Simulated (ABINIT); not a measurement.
# A GW run on AgCl (Pm-3m) in ABINIT, with inputs changed

Aim: change inputs of a GW run on AgCl (Pm-3m) and see what moves.

Method: LDA and many-body steps on it, plane waves, in ABINIT 10.8.3.

This is a report of a sequence of runs, with most program output left out.

**1. The structure**

It takes space group Pm-3m (No. 221, cubic). The conventional cell has a = 3.434 Å, b = 3.434 Å, c = 3.434 Å, α = 90.00°, β = 90.00°, γ = 90.00°. Nearest to Ag lie 8 Cl at 2.97 Å. Nearest to Cl lie 8 Ag at 2.97 Å. Farther neighbours and most contacts between anions are not listed.

The cell and positions are those that the Materials Project relaxed with its own functionals (PBE, PBE+U or r2SCAN), kept fixed. This is not the form that AgCl usually takes at ambient conditions.

**2. Screening, 4×4×4 mesh, 62 bands, screening to 141.5 eV**

This step: ABINIT 10.8.3; RPA screening on LDA, plane waves, norm-conserving pseudopotentials.

The RPA dielectric matrix is built and inverted for each q.

Contents of run.abi:

```
acell 3*1.0 Angstrom
rprim 
  3.433973000000 0.000000000000 0.000000000000
  0.000000000000 3.433973000000 0.000000000000
  0.000000000000 0.000000000000 3.433973000000
ntypat 2
znucl 47 17
natom 2
typat 1 2
xred 
  0.000000000000 0.000000000000 0.000000000000
  0.500000000000 0.500000000000 0.500000000000
pp_dirpath "pseudos"
pseudos "Ag.upf, Cl.upf"
ecut 39
ngkpt 4 4 4
nshiftk 1
shiftk 0 0 0
kptopt 1
chksymbreak 0
istwfk *1
occopt 1
irdwfk 1
optdriver 3
nband 62
ecuteps 5.2
inclvkb 2
awtr 1
symchi 1
indata_prefix "in"
outdata_prefix "out"
tmpdata_prefix "tmp"
```

Started as:

```bash
$ OMP_NUM_THREADS=1 mpirun -n 4 abinit run.abi > log
```

It took 13 s on 4 MPI ranks of Arm Neoverse V2, shared host; peak memory 0.61 GiB.

This step gave:

```
ε∞ with local fields, on this mesh, along the program's q direction : 8.349
the same without local fields                                       : 8.801
plasma frequency                                                    : 29.75 eV
plane waves in the screening matrix                                 : 171
```

Local fields lower ε∞ by 5 %. On a Γ-centred mesh this coarse the value itself is usually too large, while a short band sum pulls it down.

**3. Base**

The self-energy is evaluated for the states that the input lists, and the levels follow from it, in one-shot runs by the linearised quasiparticle equation.

This step: G0W0 on LDA, plane waves, norm-conserving pseudopotentials.

Edit run.abi of step 2 so:

```diff
@@ -23,8 +23,17 @@
 irdwfk 1
-optdriver 3
+optdriver 4
 nband 62
+gwcalctyp 0
+ecutsigx 39
+symsigma 1
+nkptgw 2
+kptgw 
+  0.5000000000 0.0000000000 0.0000000000
+  0.0000000000 0.0000000000 0.0000000000
+bdgw 
+  12 15
+  11 16
 ecuteps 5.2
-inclvkb 2
-awtr 1
-symchi 1
+irdscr 1
+ppmodel 1
 indata_prefix "in"
```

Run time: 5 s. Hardware: 4 MPI ranks; peak memory 0.66 GiB.

This step gave:

```
G0W0 gap on the points computed              : 1.704 eV
starting gap on the mesh                     : 0.2732 eV
k of the valence top                         : 0.5, 0, 0
k of the conduction bottom                   : 0, 0, 0
Z at the valence top                         : 0.787
Z at the conduction bottom                   : 0.819
least direct G0W0 gap on the computed points : 3.291 eV
```

The gap on the mesh goes from 0.27 eV to 1.70 eV, a correction of +1.43 eV.

**4. Scissors in G**

Edit run.abi of step 3 so:

```diff
@@ -38,2 +38,3 @@
 ppmodel 1
+mbpt_sciss 1.0 eV
 indata_prefix "in"
```

The job ended after 5 s (4 MPI ranks; peak memory 0.66 GiB; 20 s of CPU time).

Numbers from this step:

| Item | Value |
| --- | --- |
| G0W0 gap on the points computed | 1.814 eV |
| starting gap on the mesh | 0.2732 eV |
| k of the valence top | 0.5, 0, 0 |
| k of the conduction bottom | 0, 0, 0 |
| Z at the valence top | 0.788 |
| Z at the conduction bottom | 0.821 |
| least direct G0W0 gap on the computed points | 3.396 eV |

**5. Another k mesh than the file's**

Edit run.abi of step 4 so:

```diff
@@ -15,3 +15,3 @@
 ecut 39
-ngkpt 4 4 4
+ngkpt 5 5 5
 nshiftk 1
@@ -38,3 +38,2 @@
 ppmodel 1
-mbpt_sciss 1.0 eV
 indata_prefix "in"
```

Wall time 1.7 s (4 MPI ranks); peak memory 0.06 GiB.

The run stopped with an error after 1.7 s.

The program's words: hdr%kptrlatt_orig: [4, 0, 0, 0, 4, 0, 0, 0, 4] dtset%kptrlatt_orig: [5, 0, 0, 0, 5, 0, 0, 0, 5]

The fault put into this input: another k mesh than the file's.

**6. Side by side**

Times are wall times on 4 MPI ranks of Arm Neoverse V2, shared host, good to a factor of about two. A run's time includes the screening step that it read.

```
          run   mesh  bands  screening cutoff (eV)  DFT gap (eV)  gap on the mesh (eV)  direct (eV)  ε∞ used  time
         base  4×4×4     62                  141.5         0.273                 1.704        3.291     8.35  18 s
scissors in G  4×4×4     62                  141.5         0.273                 1.814        3.396     8.35  18 s
```

**7. Summary of results**

```yaml
base: 1.704 eV
scissors_in_g: 1.814 eV
known_limits: not at the basis limit; d shell near the gap, gap tends to lie low; no spin-orbit coupling; coarse k mesh
```

**Reading.** Scissors in G: +0.110 eV against base (keys changed: mbpt_sciss). Bands and cutoff are finite, so the gap is not at the basis limit. The miss can reach some tenths of an eV and take either sign; the mesh is an error of its own. In the G0W0 runs levels were corrected at 2 k points alone, so a gap called «on the mesh» is the least over those, and an edge elsewhere would be missed. The 4×4×4 mesh is coarse for this cell, which bears on the long-range parts of exchange and screening. A d shell, filled or nearly so, lies near the gap. One-shot GW converges very slowly in bands there, not always from below, and on a semilocal start the gap tends to come out low; starts rich in exact exchange can overshoot instead. The many-body steps are scalar-relativistic: spin-orbit coupling is not in them.

[Paths, hosts, dates, memory and timing lines, banners, echoed tables and standing remarks are left out of the program output.]

[Logs are printed without paths, hosts, clocks, repeated set-up lines and the standing remarks that a program may print on its own settings, such as how far it seeks lower states.]

[Runs of the session that timed out or met a known fault of the program may be left out.]

[Hosts, paths, dates, database ids (printed as entryN), source tags and the programs' standing remarks are cut or masked in the printed files.]

[G0W0 gaps are taken among the corrected bands and points alone; a level outside them can change the order at an edge.]

[Where the unnamed code stands beside ABINIT at settings called matched, ABINIT's density can come from a denser mesh and the files from another edition; pairs whose starting gaps differed by over 0.03 eV were left out, so agreement reads better than it is.]
